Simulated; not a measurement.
**2H-MoSe2 monolayer in a perpendicular field**

Wanted: the out-of-plane response of the 2H-MoSe2 monolayer. A positive field points along +c.

Method: plane-wave DFT, r2SCAN-D4, built-in PAW (set soft_1); PAW set soft_1, in the first sound run; inputs show where later runs differ.

The experiments to compare with:

“Electronic gap characterization at mesoscopic scale via scanning probe microscopy under ambient conditions” (2022, pmc:9359982) reports for MoSe2, by localized electric force microscopy (exfoliated monolayer on ITO glass, 300 K): band gap (electronic (quasiparticle) gap, monolayer) 2.22 ± 0.02 eV [monolayer on conducting ITO in ambient air; gap reduced by substrate screening].

**1. Set-up**

The cell holds 3 atoms: 2 Se and 1 Mo. Its edges and angles: a = 3.320 Å, b = 3.320 Å, c = 38.031 Å, α = 90.0°, β = 90.0°, γ = 120.0°. Vacuum lies along c.

**2. Relaxation**

The starting cell is a guess, so the in-plane lattice and the atoms are relaxed first, with the slab cut off from its images along the normal.

Contents of input.yaml:

```yaml
crystal:
  lattice:
    - [3.32, 0.0, 0.0]
    - [-1.66, 2.8752043406, 0.0]
    - [0.0, 0.0, 38.0310636746]
  atoms:
    - { symbol: Se, position: [0.3333333333, 0.6666666667, 0.4535765854] }
    - { symbol: Mo, position: [0.0, 0.0, 0.5] }
    - { symbol: Se, position: [0.3333333333, 0.6666666667, 0.5464234146] }
  periodic: [true, true, false]
kpoints:
  mp_grid: { grid: [12, 12, 1] }
hamiltonian:
  xc: r2scan
  dispersion: d4
  pseudopotentials: { kind: paw, paw: { folder: soft_1 } }
scf:
  occupations: { method: fermi_dirac, width: 0.05 }
  convergence: { dr2_threshold: 1.0e-09 }
relax:
  f_tol: 0.004
  max_steps: 90
  cell: {}
output:
  write_potential: true
  write_density: true
  volumetric_format: npy
```

Run with:

```sh
$ dft run input.yaml --threads 4 --pin off --max-ram 6144MiB --backend cpu --events-out ev --progress --plain --runs-dir out
```

Numbers of over 12 decimals in the logs are rounded to 6 here.

What it wrote:

```text
Warning: relax.cell: scf.convergence.dr2_threshold = 1e-9 eV is looser than the 1.63854125056e-10 eV advised for a relaxation that steers and ends on the stress (1e-10 eV for each atom of the cell: 3, times the square of relax.cell.stress_2d_tol = 0.05 N/m over 13.5 Å (the atoms' height at the walk's start and 5 Å past either face), 3.695e-2 GPa, over a crystal's default 0.05). What an SCF threshold leaves in a stress goes as its square root, and in the free energy as the threshold itself, and one threshold admits the most on a small cell: [figures from the program's tests cut] Set scf.convergence.dr2_threshold to 1.63854125056e-10 eV or tighter. [rest of the remark cut]
Engine: dft, aarch64-unknown-linux-gnu
Pseudopotentials: kind: paw
Pseudopotential: Se, paw, valence charge 16, recommended cutoff 500 eV (meta_gga), soft_1/Se.paw
Pseudopotential: Mo, paw, valence charge 14, recommended cutoff 500 eV (meta_gga), soft_1/Mo.paw
Functional definition: r2SCAN
  parameter k0 = 0.174
  parameter k1 = 0.065
  parameter a1 = 4.9479
  exchange = r2scan_x(k0 = k0, k1 = k1, a1 = a1)
  correlation = r2scan_c
Crystal: 3 atoms, lattice volume = 363.032 Å³
Basis set: ecut = 500 eV, 9091 PW (Γ), exchange–correlation on 100×100×1152 points (64 copies of the dense FFT grid, shifted against one another)
Bands: 28, of which v1, the nominal top of the filled ones, is band 23 counted from 1 (22 counted from 0)
Symmetry: 12 space group operations
Space group: P-6m2 (ITA 187), of the structure as read, at distance tolerance 7.1e-5 Å
k-points: 19 of 144 (time reversal used)
Non-local potential: Se, projectors of the file, l = 0: 2, l = 1: 2, l = 2: 3, l = 3: 1
Non-local potential: Mo, projectors of the file, l = 0: 3, l = 1: 2, l = 2: 2, l = 3: 1
PAW form: soft (Blöchl's): semilocal exchange-correlation on the pseudo side does not see the compensation charge
PAW frozen core: Se, regenerated for the run's functional (the file was generated under x = pbe(κ = 0.804, μ = 0.219515), c = pbe(β = 0.066725))
PAW frozen core: Mo, regenerated for the run's functional (the file was generated under x = pbe(κ = 0.804, μ = 0.219515), c = pbe(β = 0.066725))
PAW one-centre angular grid: Se, 590 points (default); XC on 160 Gauss nodes
PAW one-centre angular grid: Mo, 590 points (default); XC on 160 Gauss nodes
Initial density: superposition of atomic densities (neutral atoms: chi_scale 0, normalization atom)
Initial wavefunctions: pseudopotential atomic-orbital guess
Functional: x = r2scan, c = r2scan; τ floored in thin density (d = 2e-4 eV/Å³)
SCF iter   1: F=—  HF=-15927.404101 eV  |F-HF|=—  |Δ(HF+E_count)|=         —  Δρ=3.28e-2  dr2=6.86e0  dr2_τ=2.81e-1  ethr=3.10e-3  ⟨swp⟩=14.7  Hψ=3667  notcnv=0
preconditioner: auto → Resta (q_TF=auto, 1.934 Å⁻¹)  ε∞=1.8  [insulator: Δε(μ)=1.242 eV  Ē_g=9.106 eV  σ=0.050 eV  W_gap=1.00  n_scr=22 (ndim 8)  ℏωp=8.3 eV  f_vac=0.800  D(μ)=0.00/eV (n_scr^D=0)  ε∞_Penn≈1.8  vacuum switching on, ρ_ref=6.0e-3 e/Å³]
SCF iter   2: F=—  HF=-15928.124579 eV  |F-HF|=—  |Δ(HF+E_count)|=   7.20e-1  Δρ=3.77e-2  dr2=1.83e1  dr2_τ=1.27e0  ethr=3.10e-3  ⟨swp⟩=5.8  Hψ=1709  notcnv=0  defer=5  recentre
SCF iter   3: F=—  HF=-15926.397279 eV  |F-HF|=—  |Δ(HF+E_count)|=    1.73e0  Δρ=1.50e-2  dr2=1.23e0  dr2_τ=1.72e-2  ethr=3.10e-3  ⟨swp⟩=4.8  Hψ=1421  notcnv=0  defer=4
SCF iter   4: F=—  HF=-15926.232617 eV  |F-HF|=—  |Δ(HF+E_count)|=   1.65e-1  Δρ=3.46e-3  dr2=7.72e-2  dr2_τ=3.68e-3  ethr=2.67e-3  ⟨swp⟩=3.2  Hψ=963  notcnv=0  defer=2
SCF iter   5: F=—  HF=-15926.230554 eV  |F-HF|=—  |Δ(HF+E_count)|=   2.06e-3  Δρ=1.07e-3  dr2=2.26e-3  dr2_τ=2.93e-4  ethr=1.68e-4  ⟨swp⟩=3.5  Hψ=1068  notcnv=0  defer=2
SCF iter   6: F=—  HF=-15926.232122 eV  |F-HF|=—  |Δ(HF+E_count)|=   1.57e-3  Δρ=4.43e-4  dr2=1.46e-3  dr2_τ=1.15e-4  ethr=4.92e-6  ⟨swp⟩=3.1  Hψ=1214  notcnv=0  defer=2
SCF iter   7: F=—  HF=-15926.231970 eV  |F-HF|=—  |Δ(HF+E_count)|=   1.52e-4  Δρ=1.57e-4  dr2=1.90e-4  dr2_τ=2.62e-6  ethr=3.17e-6  ⟨swp⟩=2.7  Hψ=845  notcnv=0  defer=2
SCF iter   8: F=—  HF=-15926.231981 eV  |F-HF|=—  |Δ(HF+E_count)|=   1.14e-5  Δρ=3.65e-5  dr2=4.68e-6  dr2_τ=1.52e-6  ethr=4.12e-7  ⟨swp⟩=2.8  Hψ=999  notcnv=0  defer=2
SCF iter   9: F=—  HF=-15926.231986 eV  |F-HF|=—  |Δ(HF+E_count)|=   4.48e-6  Δρ=1.53e-5  dr2=1.28e-6  dr2_τ=8.34e-8  ethr=1.02e-8  ⟨swp⟩=3.7  Hψ=1180  notcnv=0  defer=2
SCF iter  10: F=—  HF=-15926.232062 eV  |F-HF|=—  |Δ(HF+E_count)|=   7.65e-5  Δρ=1.97e-6  dr2=3.91e-8  dr2_τ=1.11e-9  ethr=2.79e-9  ⟨swp⟩=2.7  Hψ=898  notcnv=0  defer=2
SCF iter  11: F=—  HF=-15926.232062 eV  |F-HF|=—  |Δ(HF+E_count)|=   4.29e-9  Δρ=1.18e-6  dr2=9.49e-9  dr2_τ=1.13e-9  ethr=8.49e-11  ⟨swp⟩=3.5  Hψ=907  notcnv=0  defer=2
SCF iter  12: F=-15926.232062 eV  HF=-15926.232062 eV  |F-HF|=2.84e-10  |Δ(HF+E_count)|=  5.60e-10  Δρ=3.14e-7  dr2=5.08e-10  dr2_τ=7.46e-12  ethr=2.17e-12  ⟨swp⟩=11.6  Hψ=4695  notcnv=0
SCF 1 converged in 12 iterations: F = -15926.232062 eV  dr2 = 5.08e-10
  greatest PAW one-centre occupation: 1.000 electrons in one spin orbital (limit 2), on the Se atom at site 2 (counted from 0), in its partial waves of l = 2
relax step   1: F+E_penalty+E_count = -15926.23206233 eV  Δ(F+E_penalty+E_count) = +0.000e0 eV  max|allowed force component| = 1.670e0 eV/Å  Δτ_max = 0.0000 Å  P = -2.347 N/m  Ω = 363.032 Å³  fix = [c, alpha, beta]  reactions: c -0.000 N/m  (12 SCF iters, accepted)
Crystal: 3 atoms, lattice volume = 364.255 Å³
Basis set: ecut = 500 eV, 9103 PW (Γ), exchange–correlation on 100×100×1152 points (64 copies of the dense FFT grid, shifted against one another)
Initial density: handed on by an earlier stage of this run
Initial wavefunctions: those handed on with the density
iter 1 solved again at ethr=5.26e-4 eV; its pass at ethr=3.10e-3 eV (dr2=2.42e-1 eV) is discarded
SCF iter   1: F=—  HF=-15926.072908 eV  |F-HF|=—  |Δ(HF+E_count)|=         —  Δρ=6.63e-3  dr2=2.46e-1  dr2_τ=1.47e-1  ethr=5.26e-4  ⟨swp⟩=2.1  Hψ=3483  notcnv=0
preconditioner: auto → Resta (q_TF=auto, 1.932 Å⁻¹)  ε∞=1.8  [insulator: Δε(μ)=1.082 eV  Ē_g=8.986 eV  σ=0.050 eV  W_gap=1.00  n_scr=22 (ndim 8)  ℏωp=8.3 eV  f_vac=0.818  D(μ)=0.00/eV (n_scr^D=0)  ε∞_Penn≈1.8  vacuum switching on, ρ_ref=5.9e-3 e/Å³]
SCF iter   2: F=—  HF=-15926.365342 eV  |F-HF|=—  |Δ(HF+E_count)|=   2.92e-1  Δρ=5.84e-3  dr2=3.51e-1  dr2_τ=2.86e-2  ethr=5.26e-4  ⟨swp⟩=4.5  Hψ=1073  notcnv=0
SCF iter   3: F=—  HF=-15926.317058 eV  |F-HF|=—  |Δ(HF+E_count)|=   4.83e-2  Δρ=2.28e-3  dr2=1.41e-2  dr2_τ=5.78e-4  ethr=5.26e-4  ⟨swp⟩=3.5  Hψ=1041  notcnv=0  defer=7
[...]
SCF iter   2: F=—  HF=-15926.438970 eV  |F-HF|=—  |Δ(HF+E_count)|=   3.84e-2  Δρ=2.71e-3  dr2=7.69e-2  dr2_τ=5.67e-3  ethr=1.07e-4  ⟨swp⟩=5.0  Hψ=1093  notcnv=0
SCF iter   3: F=—  HF=-15926.429708 eV  |F-HF|=—  |Δ(HF+E_count)|=   9.26e-3  Δρ=1.22e-3  dr2=4.84e-3  dr2_τ=2.02e-4  ethr=1.07e-4  ⟨swp⟩=3.2  Hψ=935  notcnv=0  defer=1
SCF iter   4: F=—  HF=-15926.430138 eV  |F-HF|=—  |Δ(HF+E_count)|=   4.30e-4  Δρ=3.11e-4  dr2=2.00e-4  dr2_τ=7.27e-6  ethr=1.05e-5  ⟨swp⟩=3.2  Hψ=1143  notcnv=0  defer=2
SCF iter   5: F=—  HF=-15926.430312 eV  |F-HF|=—  |Δ(HF+E_count)|=   1.74e-4  Δρ=9.28e-5  dr2=3.76e-5  dr2_τ=4.50e-6  ethr=4.35e-7  ⟨swp⟩=3.8  Hψ=1135  notcnv=0  defer=2
SCF iter   6: F=—  HF=-15926.430318 eV  |F-HF|=—  |Δ(HF+E_count)|=   5.84e-6  Δρ=1.92e-5  dr2=1.06e-6  dr2_τ=6.18e-8  ethr=8.18e-8  ⟨swp⟩=4.0  Hψ=1130  notcnv=0  defer=2
SCF iter   7: F=—  HF=-15926.430401 eV  |F-HF|=—  |Δ(HF+E_count)|=   8.30e-5  Δρ=5.17e-6  dr2=1.68e-7  dr2_τ=3.00e-9  ethr=2.31e-9  ⟨swp⟩=3.7  Hψ=1063  notcnv=0  defer=2
SCF iter   8: F=—  HF=-15926.430401 eV  |F-HF|=—  |Δ(HF+E_count)|=   3.11e-7  Δρ=2.01e-6  dr2=1.02e-8  dr2_τ=7.30e-10  ethr=3.66e-10  ⟨swp⟩=3.1  Hψ=1066  notcnv=0  defer=2
SCF iter   9: F=—  HF=-15926.430401 eV  |F-HF|=—  |Δ(HF+E_count)|=   1.98e-8  Δρ=4.53e-7  dr2=1.71e-9  dr2_τ=1.62e-11  ethr=2.22e-11  ⟨swp⟩=3.2  Hψ=1158  notcnv=0  defer=2
SCF iter  10: F=-15926.430401 eV  HF=-15926.430401 eV  |F-HF|=1.53e-10  |Δ(HF+E_count)|=  1.64e-11  Δρ=1.41e-7  dr2=6.63e-11  dr2_τ=1.04e-12  ethr=2.17e-12  ⟨swp⟩=12.2  Hψ=3753  notcnv=0
SCF 3 converged in 10 iterations: F = -15926.430401 eV  dr2 = 6.63e-11
relax step   3: F+E_penalty+E_count = -15926.43040117 eV  Δ(F+E_penalty+E_count) = -1.119e-1 eV  max|allowed force component| = 2.197e-1 eV/Å  Δτ_max = 0.0925 Å  P = -0.822 N/m  Ω = 363.565 Å³  energy of the carried Pulay correction = -1.044e-5 eV  fix = [c, alpha, beta]  reactions: c -0.000 N/m  (10 SCF iters, accepted)
[...]
relax step   4: F+E_penalty+E_count = -15926.43469756 eV  Δ(F+E_penalty+E_count) = -4.296e-3 eV  max|allowed force component| = 2.368e-2 eV/Å  Δτ_max = 0.0089 Å  P = -0.352 N/m  Ω = 361.693 Å³  energy of the carried Pulay correction = +2.629e-5 eV  fix = [c, alpha, beta]  reactions: c -0.000 N/m  (8 SCF iters, accepted)
[...]
relax step   5: F+E_penalty+E_count = -15926.43508503 eV  Δ(F+E_penalty+E_count) = -3.875e-4 eV  max|allowed force component| = 2.833e-2 eV/Å  Δτ_max = 0.0000 Å  P = +0.136 N/m  Ω = 359.758 Å³  energy of the carried Pulay correction = +6.446e-5 eV  fix = [c, alpha, beta]  reactions: c +0.000 N/m  (7 SCF iters, accepted)
[...]
relax step   6: F+E_penalty+E_count = -15926.43514888 eV  Δ(F+E_penalty+E_count) = -6.385e-5 eV  max|allowed force component| = 3.151e-3 eV/Å  Δτ_max = 0.0008 Å  P = -0.002 N/m  Ω = 360.198 Å³  energy of the carried Pulay correction = +5.577e-5 eV  fix = [c, alpha, beta]  reactions: c -0.000 N/m  (7 SCF iters, accepted)
Initial wavefunctions: pseudopotential atomic-orbital guess (no wavefunctions were taken with the density)
iter 1 solved again at ethr=8.10e-7 eV; its pass at ethr=3.10e-3 eV (dr2=3.73e-4 eV) is discarded
SCF iter   1: F=—  HF=-15926.435013 eV  |F-HF|=—  |Δ(HF+E_count)|=         —  Δρ=4.86e-6  dr2=1.38e-8  dr2_τ=5.77e-8  ethr=8.10e-7  ⟨swp⟩=5.9  Hψ=5746  notcnv=0
eigensolver tolerance schedule: the retry pair's looser diagonalisation over-reported the residual by 27039.22 of it (diagonalisation noise at an unbounded share of the residual, at the tolerance the schedule requests for it); recorded, not acted on — ethr = c·dr2/N_el stays at c = 1.0e-1
SCF iter   2: F=—  HF=-15926.435096 eV  |F-HF|=—  |Δ(HF+E_count)|=   8.31e-5  Δρ=1.62e-6  dr2=2.65e-9  dr2_τ=1.48e-9  ethr=3.00e-11  ⟨swp⟩=6.6  Hψ=1991  notcnv=0
SCF iter   3: F=-15926.435096 eV  HF=-15926.435096 eV  |F-HF|=1.17e-9  |Δ(HF+E_count)|=   2.12e-9  Δρ=8.45e-7  dr2=3.82e-10  dr2_τ=2.87e-10  ethr=2.17e-12  ⟨swp⟩=19.4  Hψ=4703  notcnv=0
SCF 7 converged in 3 iterations: F = -15926.435096 eV  dr2 = 3.82e-10
relax step   7: F+E_penalty+E_count = -15926.43509604 eV  Δ(F+E_penalty+E_count) = +5.284e-5 eV  max|allowed force component| = 3.152e-3 eV/Å  Δτ_max = 0.0000 Å  P = -0.002 N/m  Ω = 360.198 Å³  fix = [c, alpha, beta]  reactions: c -0.000 N/m  stress off target by 2.18e-3 N/m on what of the cell is left free  SCF on the basis re-selected at this cell (its energy is not comparable with the rows above)  (3 SCF iters)
basis re-selected at this cell: Δ(F+E_penalty+E_count) = +5.284e-5 eV, ΔP = -0.001 N/m vs the last step (what re-selecting the basis moved, of the pressure what is left beyond the Pulay correction that the steps carried, after the strain that the cell walked since its last selection, with what the two solves' SCF thresholds leave and, on support functions, any second-order correction that the steps lacked; it is no m [...]
WARN: The output density's exchange-correlation potential varies sharply where the density is thin. Do not read a vacuum level from v_tot or v_xc, or from such a field of the output density. On a cell that repeats whose density bears no net charge and no dipole along the vacuum's axis use v_es (v_loc + v_h of the components); under efield.dipole_correction with no amplitude use v_es + v_field, which holds any externa [...]
SCF converged after 3 iterations
Free energy (F): -15926.435096 eV
Harris-Foulkes:  -15926.435096 eV  (|F-HF|=1.17e-9)
Internal energy: -15926.435096 eV  (E = F + TS)
E sigma→0 (E₀):  -15926.435096 eV
Fermi energy:    -4.772797 eV
--- Per-component energies (eV) ---
  E_band       = -1655.386314
  E_kinetic    = 643.780259
  E_local      = -164121.866941  (includes V_loc(G=0)·N_el)
  E_nonlocal   = -559.988391
  E_hartree    = 81679.006317
  E_xc         = -333.123496
  E_vxc        = -440.625862  (∫ρ·V_xc dr)
  E_paw        = -7511.623407  (= ΣΔE_a)
  E_vpaw       = -560.884716  (= ΣTr[D̂ρ^β])
  E_aug_tail   = -0.000002  (compensation charges beyond the density's cutoff)
  E_vtau       = 26.187567  (kinetic-family band-sum trace: ∫τ·v_τ [+ j·A + Jᵃ·Aᵃ] dr)
  E_ewald      = 74281.461688
  E_disp       = -0.330401  (pairwise vdW)
  E_core_change = -3.750721  (= ΣΔE_core)
  E_smearing   = -0.000000  (= −TS)
  E_closure    = -0.000000  (closes the sum)
  Σ components = -15926.435096   (vs F -15926.435096, Δ=0.00e0)
--- Forces (eV/Å), atoms counted from 1 ---
  atom   1  Se    -0.00000000     0.00000000    -0.00315204
  atom   2  Mo     0.00000000    -0.00000000     0.00000000
  atom   3  Se     0.00000000     0.00000000     0.00315204
  max |Σ_I F_I| component: 3.47e-18 eV/Å
--- 2D stress c σ (N/m, compression-positive) ---
       -0.002176      -0.000000       0.000000
       -0.000000      -0.002176       0.000000
        0.000000       0.000000      -0.000000
  P = ½ c Tr σ = -0.0022 N/m
--- Band table (eV; the first three rows and the last of 19) ---
  k-point 0: bands = [... 19 lower, -7.4687, -6.8302, -6.8302, -5.7694, -2.5310, -2.5310, -2.2805, -2.2805, ... 1 higher]
  k-point 1: bands = [... 19 lower, -7.7680, -6.9919, -6.6477, -5.8065, -2.7683, -2.6702, -2.4297, -2.3781, ... 1 higher]
  k-point 2: bands = [... 19 lower, -7.4948, -7.3770, -6.6416, -5.9875, -3.2713, -2.9888, -2.7824, -2.0326, ... 1 higher]
  k-point 18: bands = [... 19 lower, -9.1424, -8.6204, -7.7988, -5.5536, -3.9965, -2.7143, -2.2615, -0.8502, ... 1 higher]
  the weakly bound empty levels are not read free of the cell's end (no_gap_told)
--- Relaxed structure (6 steps of the walk, 6 accepted, 1 SCFs on fresh bases) ---
  F+E_penalty+E_count = -15926.43509604 eV   max|allowed force component| = 3.152e-3 eV/Å   (the final SCF, on the basis selected at the relaxed cell)
  cell:  # Å, volume = 360.1980 Å³
    - [3.307014, -7.208464934279475e-19, 0]
    - [-1.653507, 2.863958, 0]
    - [0, 0, 38.0310636746]
  atoms:
    - { symbol: Se, position: [0.333333, 0.666667, 0.456484] }
    - { symbol: Mo, position: [0, -2.878355989888598e-17, 0.5] }
    - { symbol: Se, position: [0.333333, 0.666667, 0.543516] }
```

Wall time 70 s (4 threads of Arm Neoverse V2, shared host); peak memory 1.3 GiB; 4.5 min of CPU time.

Relaxation path:

| step | energy less that of the first step (eV) | largest force component (eV/Å) | volume (Å³) |
| --- | --- | --- | --- |
| 1 | 0.0000 | 1.6701 | 363.03 |
| 2 | -0.0865 | 1.5051 | 364.26 |
| 3 | -0.1983 | 0.2197 | 363.57 |
| 4 | -0.2026 | 0.0237 | 361.69 |
| 5 | -0.2030 | 0.0283 | 359.76 |
| 6 | -0.2031 | 0.0032 | 360.20 |
| 7* | -0.2030 | 0.0032 | 360.20 |

Relaxation steps marked * repeat the geometry before them on a plane-wave basis chosen anew for their cell, so energy and pressure can jump there.

Forces are held to the 12 operations that the run works with; a distortion that breaks them can't arise in this run.

| cell as run | before | after | change |
| --- | --- | --- | --- |
| a (Å) | 3.320 | 3.307 | -0.4 % |
| b (Å) | 3.320 | 3.307 | -0.4 % |

The atoms that moved most (Å, along periodic axes as changes of fractional coordinates times the final cell, across vacuum about the mean position):

| atom | dx | dy | dz | length |
| --- | --- | --- | --- | --- |
| Se3 | 0.000 | 0.000 | -0.111 | 0.111 |
| Se1 | 0.000 | 0.000 | 0.111 | 0.111 |

Final coordinates:

```xyz
3
Lattice="3.3070 0.0000 0.0000 -1.6535 2.8640 0.0000 0.0000 0.0000 38.0311" Properties=species:S:1:pos:R:3
Se    0.0000    1.9093   17.3606
Mo    0.0000    0.0000   19.0155
Se    0.0000    1.9093   20.6705
```

The lattice constant a goes from 3.320 to 3.307 Å.

[end of part 1 of 4]

[Logs are printed without paths, hosts, clocks, repeated set-up lines and the standing remarks that a program may print on its own settings, such as how far it seeks lower states.]

[Hosts, paths, dates, database ids (printed as entryN), source tags and the programs' standing remarks are cut or masked in the printed files.]

[Maps of the electrostatic potential energy from the program leave out the sawtooth potential of an applied field or a dipole correction, so their vacuum need not be flat; planar profiles and work functions include it.]
